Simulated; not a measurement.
# EuMn2Sb2: which magnetic order is lowest, part 2 of 2

Does EuMn2Sb2 prefer parallel or opposed moments?

Plane-wave spin-polarised DFT; first run at PBE with U = 6 eV on Eu f; each input names its own settings.

So far, largest site moment (μB): step 2 (start 1: ferro +++) 7.01; step 3 (run 2 (antiferro q=(0,1/2,0) +−−++−)) 6.94.

In doubt: couplings from runs with rigid moments are approximate, which bears on exchange couplings and what follows from them.

### Step 4. Run 3 (antiferro q=(0,0,1/2) +−+−−+)

Level of this step: PBE with U = 6 eV on Eu f; plane-wave spin-polarised DFT, collinear, PAW, self-consistent single point; PAW set soft_1.

A self-consistent run from these starting moments shows which magnetic state they lead to.

The cell is doubled to 10 atoms to hold this order.

This run holds the same structure in another cell (b 9.140 → 4.570 Å, c 7.660 → 15.320 Å).

input.yaml

```yaml
crystal:
  lattice:
    - [4.57, 0.0, 0.0]
    - [-2.285, 3.9577360953, 0.0]
    - [0.0, 0.0, 15.32]
  atoms:
    - { symbol: Eu, position: [0.0, 0.0, 0.0], spin: 7.0 }
    - { symbol: Eu, position: [0.0, 0.0, 0.5], spin: -7.0 }
    - { symbol: Mn, position: [0.3333333333, 0.6666666667, 0.31], spin: 3.5 }
    - { symbol: Mn, position: [0.3333333333, 0.6666666667, 0.81], spin: -3.5 }
    - { symbol: Mn, position: [0.6666666667, 0.3333333333, 0.19], spin: -3.5 }
    - { symbol: Mn, position: [0.6666666667, 0.3333333333, 0.69], spin: 3.5 }
    - { symbol: Sb, position: [0.3333333333, 0.6666666667, 0.13] }
    - { symbol: Sb, position: [0.3333333333, 0.6666666667, 0.63] }
    - { symbol: Sb, position: [0.6666666667, 0.3333333333, 0.37] }
    - { symbol: Sb, position: [0.6666666667, 0.3333333333, 0.87] }
magnetization:
  spin_polarized: true
kpoints:
  mp_grid: { grid: [8, 8, 2] }
hamiltonian:
  xc: pbe
  hubbard:
    sites: [{ species: Eu, l: f, u_eff: 6.0 }]
    projectors: ortho-atomic
  pseudopotentials: { kind: paw, paw: { folder: soft_1 } }
scf:
  occupations: { method: fermi_dirac, width: 0.05 }
  lower_state_search: "off"
checkpoint:
  write: ground.run
  compress: false
  write_wavefunctions: false
  write_every: 100000
```

Launch:

```console
$ dft run input.yaml --threads 4 --pin off --max-ram 8192MiB --backend cpu --events-out ev --progress --plain --runs-dir out
```

Numbers of over 12 decimals in the logs are rounded to 6 here.

The program printed:

```text
[...]
Crystal: 10 atoms, lattice volume = 277.091 Å³
Basis set: ecut = 420 eV, 5457 PW (Γ)
Bands: 110, of which v1, the nominal top of the filled ones, is band 77 counted from 1 (76 counted from 0)
Symmetry: 12 space group operations
[...]
k-points: 20 of 128
[...]
Starting moments: Σ|m| = 28 μB on 6 of 10 sites
[...]
Free energy (F): -59070.015896 eV
[...]
Internal energy: -59069.996718 eV  (E = F + TS)
E sigma→0 (E₀):  -59070.006307 eV
Entropy (-TS):   -0.019178 eV (-1.918 meV/atom)
Fermi energy:    9.828726 eV
[...]
Occupation matrices written to <dir>
[key lines of the parts left out:]
SCF converged after 17 iterations
Magnetization: 0.0000 μB (77.0000 up, 77.0000 down)
```

It took 15 s on 4 threads of Intel Xeon at 2.60GHz (Ice Lake), shared host; peak memory 1.6 GiB; 55 s of CPU time.

Site moment by atom:

```
atom  site moment (μB)
 Eu1              6.93
 Eu2             -6.93
 Mn3              4.00
 Mn4             -4.00
 Mn5             -4.00
 Mn6              4.00
 Sb7             -0.01
 Sb8              0.01
 Sb9              0.01
Sb10             -0.01
```

The run ends antiferromagnetic, with moments up to 6.93 μB, 105 meV an atom below the first run in free energy.

### Step 5. Run 4 (antiferro q=(0,0,1/2) +−+−+−)

This order needs a doubled cell of 10 atoms.

input.yaml: that of step 4 with these lines changed.

```diff
@@ -10,4 +10,4 @@
     - { symbol: Mn, position: [0.3333333333, 0.6666666667, 0.81], spin: -3.5 }
-    - { symbol: Mn, position: [0.6666666667, 0.3333333333, 0.19], spin: -3.5 }
-    - { symbol: Mn, position: [0.6666666667, 0.3333333333, 0.69], spin: 3.5 }
+    - { symbol: Mn, position: [0.6666666667, 0.3333333333, 0.19], spin: 3.5 }
+    - { symbol: Mn, position: [0.6666666667, 0.3333333333, 0.69], spin: -3.5 }
     - { symbol: Sb, position: [0.3333333333, 0.6666666667, 0.13] }
```

The program printed:

```text
[...]
Crystal: 10 atoms, lattice volume = 277.091 Å³
Basis set: ecut = 420 eV, 5457 PW (Γ)
Bands: 110, of which v1, the nominal top of the filled ones, is band 77 counted from 1 (76 counted from 0)
Symmetry: 6 space group operations
[...]
k-points: 20 of 128 (time reversal used)
[...]
Starting moments: Σ|m| = 28 μB on 6 of 10 sites
[...]
Free energy (F): -59068.976304 eV
[...]
Internal energy: -59068.899710 eV  (E = F + TS)
E sigma→0 (E₀):  -59068.938007 eV
Entropy (-TS):   -0.076594 eV (-7.659 meV/atom)
Fermi energy:    9.878730 eV
[...]
Occupation matrices written to <dir>
[key lines of the parts left out:]
SCF converged after 24 iterations
Magnetization: 0.0000 μB (77.0000 up, 77.0000 down)
```

The job ended after 26 s (4 threads; peak memory 1.5 GiB; 99 s of CPU time).

The run ends antiferromagnetic, with moments up to 6.94 μB, 1.24 meV an atom below the first run in free energy.

### Step 6. Ranking

Lowest of the starts tried; no proof of the ground state. Ranking, by row:

```
                 typed order        final state  order kept  energy over the lowest (meV an atom)  energy (meV a magnetic atom)  largest moment (μB)  net moment (μB a cell)  atoms
antiferro q=(0,0,1/2) +-+--+  antiferromagnetic         yes                                     0                             0                6.925                       0     10
antiferro q=(0,1/2,0) +--++-  antiferromagnetic         yes                                 10.06                         16.77                6.944                       0     10
antiferro q=(0,0,1/2) +-+-+-  antiferromagnetic         yes                                   104                         173.3                6.944                       0     10
                   ferro +++      ferromagnetic         yes                                 105.2                         175.3                7.007                   16.02      5
```

### Step 7. Against a Heisenberg model

Couplings from a run on the lowest state (rigid moments), the nearest shells, then any above a tenth of the largest J:

```
 pair  distance (Å)  mean J (meV)  range within the shell (meV)
Mn–Mn          3.22         -35.1                             0
Eu–Mn          3.93        -0.228                             0
Eu–Eu          4.57         0.119                             0
Mn–Mn          4.57         -6.85                             0
Eu–Mn          5.43          1.10                             0
Mn–Mn          5.59         -1.37                             0
Eu–Mn          6.03         0.732                             0
Mn–Mn          6.39        -0.361                             0
```

With E = −Σ J e·e over ordered pairs, summed pair by pair out to 8.44 Å, the orders cost (meV a magnetic atom):

```
                 typed order  self-consistent  from the couplings
antiferro q=(0,0,1/2) +-+--+              0.0                 0.0
antiferro q=(0,1/2,0) +--++-             16.8                18.4
antiferro q=(0,0,1/2) +-+-+-            173.3               139.0
                   ferro +++            175.3               140.7
```

### Step 8. Results

| Item | Value |
| --- | --- |
| lowest state found | antiferromagnetic (typed antiferro q=(0,0,1/2) +−+−−+) |
| largest site moment in that state | 6.93 μB |
| net moment a cell in that state | 0 μB |
| next state | antiferromagnetic, 16.8 meV a magnetic atom higher |

In words: Of the runs that finished, the antiferromagnetic state from the start «antiferro q=(0,0,1/2) +−+−−+» lies lowest, with moments up to 6.93 μB, 17 meV a magnetic atom below the next, another antiferromagnetic state. The moments on Eu and Mn change by no more than 2 % between the orders, so they keep their size. A coupling run on the lowest state with moments reads a negative rotation (-39 meV a cell at q = (0.00, 0.00, 0.00) of its cell, a point of a coarse mesh), so another order, collinear or not, may lie lower; for orders in the ranking the self-consistent energies outweigh this reading. The couplings rank the orders as the self-consistent runs do; the largest miss is 34.6 meV, on an order at 175 meV.

**Limits.** Only free energies at a smearing of 0.05 eV are compared; with states at the Fermi level the differences shift at zero width. Only 4 distinct collinear end states were compared; further patterns, canted and longer-period orders are not in the ranking. The cell is a database entry; whether it is the phase that this substance takes at low temperature was not checked, so the results belong to this structure alone. The program's own search for lower states was off in the run that this rests on. The 4f shell is half filled, so it carries no orbital moment to first order.

[Logs and program files are shortened in this print: banners, set-up blocks, solver, clock and traceback lines can be left out without a mark of their own.]

[Logs are printed without paths, hosts, clocks, repeated set-up lines and the standing remarks that a program may print on its own settings, such as how far it seeks lower states.]

[Hosts, paths, dates, database ids (printed as entryN), source tags and the programs' standing remarks are cut or masked in the printed files.]

[Where a cell is said to come from a database of computed structures, the database is the Materials Project.]
